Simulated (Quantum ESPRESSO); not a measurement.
## Magnetic state of AlCr2 from several starts

Wanted: the moments of AlCr2 and the energy of each order that was tried.

Method: PBEsol; plane waves with GBRV 1.5 PBEsol potentials, no spin-orbit coupling, in Quantum ESPRESSO 7.5.

Most raw output is cut from this account.

## 1. The structure

Symmetry: I4/mmm, No. 139, tetragonal system. The conventional cell has a = 2.931 Å, b = 2.931 Å, c = 8.626 Å, α = 90.00°, β = 90.00°, γ = 90.00°. Al has 10 Cr at 2.61 to 2.72 Å nearest. Nearest to Cr lie 4 Cr at 2.36 Å and 5 Al at 2.61 to 2.72 Å. Farther neighbours are not listed.

The cell comes from Materials Project 2023-11-01, a database of computed structures, and need not be the stable phase.

## 2. Run 1, typed as ferro ++

The signs are those of the starting moments on the seeded atoms, the atoms that are given a moment.

Input file pw.in:

```
&CONTROL
  calculation = 'scf'
  prefix = 'pwscf'
  outdir = './tmp'
  pseudo_dir = './pseudo'
  disk_io = 'nowf'
/
&SYSTEM
  ibrav = 0
  celldm(1) = 8
  nat = 3
  ntyp = 2
  ecutwfc = 40
  ecutrho = 280
  nbnd = 26
  occupations = 'smearing'
  smearing = 'fd'
  degauss = 0.00734986
  nspin = 2
  starting_magnetization(1) = 0
  starting_magnetization(2) = 0.1786
/
&ELECTRONS
  conv_thr = 6d-09
  electron_maxstep = 150
  mixing_beta = 0.3
/
ATOMIC_SPECIES
Al     26.9815 al_pbesol_v1.uspp.F.UPF
Cr     51.9961 cr_pbesol_v1.5.uspp.F.UPF
CELL_PARAMETERS alat
  -0.3461481422970    0.3461481422970    1.0187613359333
   0.3461481422970   -0.3461481422970    1.0187613359333
   0.3461481422970    0.3461481422970   -1.0187613359333
ATOMIC_POSITIONS crystal
Al      0.0000000000    0.0000000000    0.0000000000
Cr      0.3154927300    0.3154927300    0.0000000000
Cr      0.6845072700    0.6845072700    0.0000000000
K_POINTS automatic
16 16 16 0 0 0
```

Launch:

```bash
OMP_NUM_THREADS=1 mpirun -n 4 pw.x -nk 4 -in pw.in > pw.out
```

Elapsed: 4.5 min, on 4 MPI ranks of Intel Xeon at 2.70GHz, shared host; peak memory 0.65 GiB.

Spin moment in the atom's sphere by atom:

| atom | spin moment in the atom's sphere (μB) |
| --- | --- |
| Al1 | 0.0001 |
| Cr2 | -0.0002 |
| Cr3 | -0.0002 |

Numbers from this step:

```
smearing term TS       : 0.08180 eV
magnetization          : 0 μB
absolute magnetization : 0 μB
final state            : non-magnetic
```

## 3. Start 2: antiferro +−

Edit pw.in of step 2 so:

```diff
@@ -11,6 +11,6 @@
   nat = 3
-  ntyp = 2
+  ntyp = 3
   ecutwfc = 40
   ecutrho = 280
-  nbnd = 26
+  nbnd = 23
   occupations = 'smearing'
@@ -21,2 +21,3 @@
   starting_magnetization(2) = 0.1786
+  starting_magnetization(3) = -0.1786
 /
@@ -29,3 +30,4 @@
 Al     26.9815 al_pbesol_v1.uspp.F.UPF
-Cr     51.9961 cr_pbesol_v1.5.uspp.F.UPF
+Cr1    51.9961 cr_pbesol_v1.5.uspp.F.UPF
+Cr2    51.9961 cr_pbesol_v1.5.uspp.F.UPF
 CELL_PARAMETERS alat
@@ -36,4 +38,4 @@
 Al      0.0000000000    0.0000000000    0.0000000000
-Cr      0.3154927300    0.3154927300    0.0000000000
-Cr      0.6845072700    0.6845072700    0.0000000000
+Cr1     0.3154927300    0.3154927300    0.0000000000
+Cr2     0.6845072700    0.6845072700    0.0000000000
 K_POINTS automatic
```

The job ended after 4.7 min (4 MPI ranks; peak memory 0.63 GiB).

Spin moment in the atom's sphere by atom:

| atom | spin moment in the atom's sphere (μB) |
| --- | --- |
| Al1 | 0.0000 |
| Cr2 | -0.0004 |
| Cr3 | 0.0004 |

This step gave:

| Item | Value |
| --- | --- |
| smearing term TS | 0.08180 eV |
| magnetization | 0 μB |
| absolute magnetization | 0 μB |
| final state | non-magnetic |

## 4. Run 3 (antiferro q=(0,0,1/2) +−−+)

This order needs a doubled cell of 6 atoms. The wavevector q is in fractions of the reciprocal vectors of the crystal's primitive cell, as the cells of these inputs are built from it; moments change sign between cells as cos(2π q·R).

Edit pw.in of step 3 so:

```diff
@@ -10,3 +10,3 @@
   celldm(1) = 8
-  nat = 3
+  nat = 6
   ntyp = 3
@@ -14,3 +14,3 @@
   ecutrho = 280
-  nbnd = 23
+  nbnd = 42
   occupations = 'smearing'
@@ -24,3 +24,3 @@
 &ELECTRONS
-  conv_thr = 6d-09
+  conv_thr = 1.2d-08
   electron_maxstep = 150
@@ -35,8 +35,11 @@
    0.3461481422970   -0.3461481422970    1.0187613359333
-   0.3461481422970    0.3461481422970   -1.0187613359333
+   0.6922962845941    0.6922962845941   -2.0375226718666
 ATOMIC_POSITIONS crystal
 Al      0.0000000000    0.0000000000    0.0000000000
+Al      0.0000000000    0.0000000000    0.5000000000
 Cr1     0.3154927300    0.3154927300    0.0000000000
+Cr2     0.3154927300    0.3154927300    0.5000000000
 Cr2     0.6845072700    0.6845072700    0.0000000000
+Cr1     0.6845072700    0.6845072700    0.5000000000
 K_POINTS automatic
-16 16 16 0 0 0
+16 16 8 0 0 0
```

Run time: 18 min. Hardware: 4 MPI ranks; peak memory 1.5 GiB.

Spin moment in the atom's sphere by atom:

| atom | spin moment in the atom's sphere (μB) |
| --- | --- |
| Al1 | 0.0000 |
| Al2 | 0.0000 |
| Cr3 | 0.0000 |
| Cr4 | 0.0003 |
| Cr5 | 0.0003 |
| Cr6 | 0.0000 |

Read from the output:

```yaml
smearing_term_ts: 0.1636 eV
magnetization: 0 μB
absolute_magnetization: 0 μB
final_state: non-magnetic
```

## 5. Start 4: antiferro q=(0,1/2,0) +−+−

The cell is doubled to 6 atoms to hold this order.

Input file pw.in:

```
&CONTROL
  calculation = 'scf'
  prefix = 'pwscf'
  outdir = './tmp'
  pseudo_dir = './pseudo'
  disk_io = 'nowf'
/
&SYSTEM
  ibrav = 0
  celldm(1) = 8
  nat = 6
  ntyp = 3
  ecutwfc = 40
  ecutrho = 280
  nbnd = 42
  occupations = 'smearing'
  smearing = 'fd'
  degauss = 0.00734986
  nspin = 2
  starting_magnetization(1) = 0
  starting_magnetization(2) = 0.1786
  starting_magnetization(3) = -0.1786
/
&ELECTRONS
  conv_thr = 1.2d-08
  electron_maxstep = 150
  mixing_beta = 0.3
/
ATOMIC_SPECIES
Al     26.9815 al_pbesol_v1.uspp.F.UPF
Cr1    51.9961 cr_pbesol_v1.5.uspp.F.UPF
Cr2    51.9961 cr_pbesol_v1.5.uspp.F.UPF
CELL_PARAMETERS alat
  -0.3461481422970    0.3461481422970    1.0187613359333
   0.6922962845941   -0.6922962845941    2.0375226718666
   0.3461481422970    0.3461481422970   -1.0187613359333
ATOMIC_POSITIONS crystal
Al      0.0000000000    0.0000000000    0.0000000000
Al      0.0000000000    0.5000000000    0.0000000000
Cr1     0.3154927300    0.1577463650    0.0000000000
Cr2     0.3154927300    0.6577463650    0.0000000000
Cr1     0.6845072700    0.3422536350    0.0000000000
Cr2     0.6845072700    0.8422536350    0.0000000000
K_POINTS automatic
16 8 16 0 0 0
```

The job ended after 34 min (4 MPI ranks; peak memory 2.1 GiB).

Numbers from this step:

| Quantity | Value |
| --- | --- |
| smearing term TS | 0.1636 eV |
| magnetization | 0 μB |
| absolute magnetization | 0 μB |
| final state | non-magnetic |
| largest moment | 0 μB |

## 6. Energies of the orders

An order is kept where moments of 0.15 μB or more survive with the typed signs; meshes match where a doubled cell samples the same k points as the first cell.

Orders:

| start | final state | typed order kept | energy over the lowest (meV a seeded atom) | largest site moment (μB) | net moment (μB a cell of the first run) | mesh matched | CPU time (s) |
| --- | --- | --- | --- | --- | --- | --- | --- |
| ferro ++ | non-magnetic | no | 0 | 0 | 0 | yes | 1073 |
| antiferro +- | non-magnetic | no | 0 | 0 | 0 | yes | 1126 |
| antiferro q=(0,0,1/2) +--+ | non-magnetic | no | 0 | 0 | 0 | yes | 4267 |
| antiferro q=(0,1/2,0) +-+- | non-magnetic | no | 0 | 0 | 0 | yes | 8182 |

## 7. Outcome

* lowest state found: non-magnetic (from ferro ++, antiferro +-, antiferro q=(0,0,1/2) +--+ and antiferro q=(0,1/2,0) +-+-)
* largest site moment: 0 μB

**Reading.** The lowest state carries no moment, and no start kept one. This is the lowest of 4 collinear or spinless starts, no proof of the ground state. Energies are free energies at an electronic temperature of 1160 K, which lowers moments and differences where the moments are itinerant.

[Logs and program files are shortened in this print: banners, set-up blocks, solver, clock and traceback lines can be left out without a mark of their own.]

[Logs are printed without paths, hosts, clocks, repeated set-up lines and the standing remarks that a program may print on its own settings, such as how far it seeks lower states.]

[Hosts, paths, dates, database ids (printed as entryN), source tags and the programs' standing remarks are cut or masked in the printed files.]

[Where a cell is said to come from a database of computed structures, the database is the Materials Project.]
